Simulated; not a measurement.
# Localised basis functions on I-4 (COD entry) Al2CdS4, size series (56 atoms), part 2 of 2

Aim: test how closely localised support functions follow the reference on I-4 (COD entry) Al2CdS4, size series (56 atoms), and at what cost. A setting counts as converged where the r.m.s. difference of forces stays under 1 % of the r.m.s. force.

Kohn-Sham DFT, PBE, PAW (set soft_2), plane waves.

The cell: 16 Al, 8 Cd and 32 S. Sampling is at Γ alone, for a cell whose shortest periodic width is 10 Å.

So far. Step 12 (Support functions medium, spacing 0.183 Å): Forces differ from the reference by 0.2 meV/Å r.m.s., 0.017 % of their size, well within a tolerance of 1 %. It took 7.0 times the reference's time (shared host, so rough). The two runs also began from different starting densities, which bears on cycles and time.

## (15) The first run in detail (continued)

Valence density in the ab plane at fractional z = 0.001, with atoms of Al and Cd within 0.2 Å of it. It is the smooth field of the valence electrons, not physical close to the nuclei.

Values in e/Å³, 13 rows by 16 columns, each cell a mean:
```
 0  0  0  0  0  0  0  0  0  0  0  0  0  0  0  0
 0  0  0  0  0  0  0  0  0  0  0  0  0  0  0  0
 0  0  0  4  7  1  0  0  0  0  0  6  8  1  0  0
 0  0  0  6 12  1  0  0  0  0  0  7  9  1  0  0
 0  0  0  0  0  0  0  0  0  0  0  0  0  0  0  0
 0  0  0  0  0  0  0  0  0  0  0  0  0  0  0  0
 0  0  0  0  0  0  0  0  0  0  0  0  0  0  0  0
 0  0  0  0  0  0  0  0  0  0  0  0  0  0  0  0
 0  0  0  1  2  0  0  0  0  0  0  1  1  0  0  0
 0  0  0 10 14  1  0  0  0  0  0  7 16  2  0  0
 0  0  0  2  3  0  0  0  0  0  0  2  4  1  0  0
 0  0  0  0  0  0  0  0  0  0  0  0  0  0  0  0
 0  0  0  0  0  0  0  0  0  0  0  0  0  0  0  0
```
Columns run along a (11.1 Å), rows up along b (11.1 Å). Atoms in or near the plane, at fractional coordinates: Al at (0.01, 0.00), Cd at (0.25, 0.26), Al at (0.01, 0.50), Cd at (0.25, 0.75), Al at (0.50, 0.01), Cd at (0.76, 0.25), Al at (0.49, 0.50), Cd at (0.75, 0.76).

Mean Löwdin charges: Al +0.57, Cd +1.35, S -0.51 e (they miss 0.87 % of the electrons, so they add up to more than the cell's charge). The largest share in the top eV of filled states is S p (93 % of the projected weight), and in the lowest eV of empty states Al p (38 % of the projected weight).

## (16) Distances and neighbours

Bonds and neighbours are counted at the geometry of the runs.

Density 3.06 g/cm³, 22.82 Å³ an atom.

Pair distribution functions g(r), in bins of 0.2 Å:

```csv
r (Å),total,S-S,S-Al,S-Cd,Al-Al,Al-Cd,Cd-Cd
2.00,0.15,0.00,0.47,0.00,0.00,0.00,0.00
2.20,1.16,0.00,3.17,0.77,0.00,0.00,0.00
2.40,3.52,0.00,6.80,7.95,0.00,0.00,0.00
2.60,0.65,0.00,0.92,2.16,0.00,0.00,0.00
2.80,0.04,0.00,0.13,0.00,0.00,0.00,0.00
3.00,0.00,0.00,0.00,0.00,0.00,0.00,0.00
3.20,0.00,0.00,0.00,0.00,0.00,0.00,0.00
3.40,0.05,0.16,0.00,0.00,0.00,0.00,0.00
3.60,1.35,3.01,0.00,0.00,2.41,2.10,0.00
3.80,2.86,5.14,0.00,0.00,5.21,9.26,0.00
4.00,1.96,4.19,0.18,0.24,1.00,5.03,0.00
4.20,0.88,0.46,1.06,1.90,0.23,0.69,0.00
4.40,1.64,0.00,3.67,2.65,0.00,0.00,0.00
4.60,1.79,0.00,3.44,4.04,0.00,0.00,0.00
4.80,0.46,0.00,1.05,0.71,0.00,0.00,0.00
5.00,0.22,0.32,0.04,0.00,0.00,1.26,0.00
5.20,0.27,0.67,0.00,0.00,0.00,0.57,0.00
5.40,0.44,0.72,0.00,0.00,1.35,0.56,2.65
5.60,0.97,1.37,0.47,0.43,2.27,0.00,5.56
5.80,1.16,0.18,1.94,2.59,0.47,0.00,0.00
6.00,1.18,0.00,2.47,2.27,0.00,0.00,0.00
6.20,0.30,0.18,0.52,0.21,0.41,0.00,0.41
6.40,0.99,1.59,0.07,0.00,3.74,0.00,6.93
6.60,1.96,3.48,0.61,0.40,3.72,1.90,4.76
6.80,1.83,2.76,0.77,0.86,3.21,3.46,0.00
7.00,0.81,0.62,1.23,0.90,0.49,0.24,0.00
7.20,0.99,0.04,1.88,2.22,0.08,0.00,0.00
7.40,0.59,0.54,0.60,0.70,0.00,1.22,0.00
```

Bonds by pair of elements; cutoffs follow the first minimum of g(r), held within bounds set by covalent radii, and pairs that aren't listed don't count as bonded:

```csv
pair A-B,cutoff (Å),bonds,mean length (Å),spread (Å),shortest (Å),B about A,A about B
S-Al,3.01,64,2.36,0.119,2.04,2,4
S-Cd,2.98,32,2.42,0.078,2.29,1,4
```

How many atoms have how many bonded neighbours:

```csv
element,mean,3,4
Al,4,0,16
Cd,4,0,8
S,3,32,0
```

Rings of the network by King's shortest-path rule, up to 12 atoms, one path for each pair of neighbours; H, halogens, alkali and alkaline-earth atoms are left out, and the last column divides by all other atoms, bonded or not:

```csv
ring size (atoms),rings,per network atom
6,32,0.571
8,16,0.286
```

First main peaks of g(r), for some of the pairs, lie near 3.82 Å (S-S), 2.36 Å (S-Al), 2.41 Å (S-Cd), 3.81 Å (Al-Al) and 3.86 Å (Al-Cd). Counting bonds as in the table, all Al atoms have 4, all Cd atoms have 4 and all S atoms have 3 bonded neighbours. Rings of 6 atoms are the most common (67 % of those counted); sizes run from 6 to 8.

The surroundings of Al32, which bears the longest force, nearest first, numbered as they follow in the input and with coordinates relative to it.

```csv
atom,x,y,z,distance (Å),bonds,Löwdin charge (e),Fx,Fy,Fz (eV/Å)
Al32,0.00,0.00,0.00,0.00,4,0.58,-3.25,2.07,2.27
S41,1.05,-1.35,-1.11,2.04,3,-0.50,2.13,-0.62,-2.82
S39,1.17,1.40,1.47,2.34,3,-0.52,-1.00,-0.78,0.47
S42,-1.44,1.47,-1.36,2.47,3,-0.53,-0.15,-1.25,0.35
S40,-1.60,-1.22,1.45,2.48,3,-0.58,2.26,-0.36,0.24
Al1,2.70,0.06,-2.41,3.62,4,0.54,-0.98,-0.80,-0.73
Cd20,2.60,2.78,0.14,3.81,4,1.33,0.32,0.50,-0.29
Al29,-2.97,0.03,-2.41,3.83,4,0.56,0.95,1.00,-0.46
Cd6,2.60,-2.81,0.20,3.83,4,1.36,-0.07,-0.23,-1.30
Al44,-0.14,2.82,2.67,3.89,4,0.55,-0.76,0.15,0.54
```

The column of bonds counts only the pairs S-Al within 3.01 Å, S-Cd within 2.98 Å; other neighbours, such as metal atoms beside each other in a compound, aren't counted, and periodic images can show an atom twice.

## (17) Summary of results

```
free energy per atom                             : -1849.0470 eV/atom
density                                          : 3.063 g/cm³
pressure                                         : 0.8869 GPa
r.m.s. force component                           : 1.165 eV/Å
gap (highest filled to lowest empty level) : 2.131 eV
wall time of the 11 DFT runs                     : 12 min
```

**Reading.** Against plane waves at 750 eV, the forces differ by 0.21 meV/Å (0.018 %) with support functions medium, and by 0.042 meV/Å in the closest run (support functions high). At 56 atoms the fastest of the runs at a preset level, support functions low, takes 4.0 times the time of plane waves, in 9 SCF cycles against 7. Differences between support functions and plane waves include what basis error the plane-wave run still has. As the typed spacing goes from 0.183 to 0.411 Å, the force difference goes from 0.2 to 69 meV/Å (not steadily; the least is 0.19 at 0.206 Å), and the time from 1.8 min to 40 s.

The highest filled and lowest empty levels differ by 2.13 eV at Γ alone; the mesh holds the band edges only if they fold onto it, so the gap at this level can be narrower or closed, while semilocal functionals tend to narrow gaps against experiment. Counting bonds as in the table, all Al atoms have 4, all Cd atoms have 4 and all S atoms have 3 bonded neighbours.

**Limits.** The geometry starts from published positions, was displaced at random and isn't relaxed at this level: its force components are 1.2 eV/Å r.m.s.

Wall times in the study that this comes from, which may hold more runs than are used here (Al2CdS4, 56 atoms, k-mesh 1×1×1), all on 4 threads of Intel Xeon Platinum 8488C (Sapphire Rapids), shared host:

| run | level | cutoff | runs | wall time |
| --- | --- | --- | --- | --- |
| SCF and DOS | PBE | 420 eV | 1 | 11 s |
| SCF | PBE | 750 eV | 1 | 16 s |
| SCF | PBE, medium-accuracy support functions | 420 eV | 4 | 66 s to 1.8 min each |
| SCF | PBE, low-accuracy support functions | 420 eV | 1 | 62 s |
| SCF | PBE, high-accuracy support functions | 420 eV | 1 | 2.8 min |
| SCF (altered settings) | PBE, medium-accuracy support functions | 420 eV | 3 | 40 to 62 s each |

[Logs are printed without paths, hosts, clocks, repeated set-up lines and the standing remarks that a program may print on its own settings, such as how far it seeks lower states.]

[Hosts, paths, dates, database ids (printed as entryN), source tags and the programs' standing remarks are cut or masked in the printed files.]
